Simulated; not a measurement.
Entries from a set of simulations; values are calculated unless marked as measured.

```cif
data_cs2gef6
_symmetry_space_group_name_H-M 'Fm-3m'
_symmetry_Int_Tables_number 225
_cell_length_a 8.9506
_cell_length_b 8.9506
_cell_length_c 8.9506
_cell_angle_alpha 90.000
_cell_angle_beta 90.000
_cell_angle_gamma 90.000
_cell_volume 717.07
loop_
_atom_site_label
_atom_site_type_symbol
_atom_site_symmetry_multiplicity
_atom_site_Wyckoff_symbol
_atom_site_fract_x
_atom_site_fract_y
_atom_site_fract_z
_atom_site_occupancy
Cs1 Cs 8 c 0.25000 0.25000 0.75000 1
Ge1 Ge 4 a 0.00000 0.00000 0.00000 1
F1 F 24 e 0.00000 0.00000 0.79678 1
_calc_subject 'Cs2GeF6 (Fm-3m): relaxation for a chemical potential'
_calc_method 'plane-wave PAW DFT, PBEsol; relaxation of a reference phase for chemical potentials; PAW set soft_1'
_calc_program 'unnamed code'
_calc_settings 'cutoff 420 eV, 5×5×5 k-mesh, smearing width 0.01 eV, PAW set soft 1'
_calc_cost '1 run, 5.3 s in all on 4 threads of Arm Neoverse V1, shared host (the runs of this entry)'
_calc_formation_energy_from_cs_bcc_ge_diamond_and_f_f2_molecule '-2.805 eV/atom'
_calc_volume_per_atom_start_and_end '19.75 and 19.92 Å³'
_calc_cell_vectors_at_the_end_lengths '6.329, 6.329, 6.329 Å'
```

[Logs are printed without paths, hosts, clocks, repeated set-up lines and the standing remarks that a program may print on its own settings, such as how far it seeks lower states.]

[Hosts, paths, dates, database ids (printed as entryN), source tags and the programs' standing remarks are cut or masked in the printed files.]
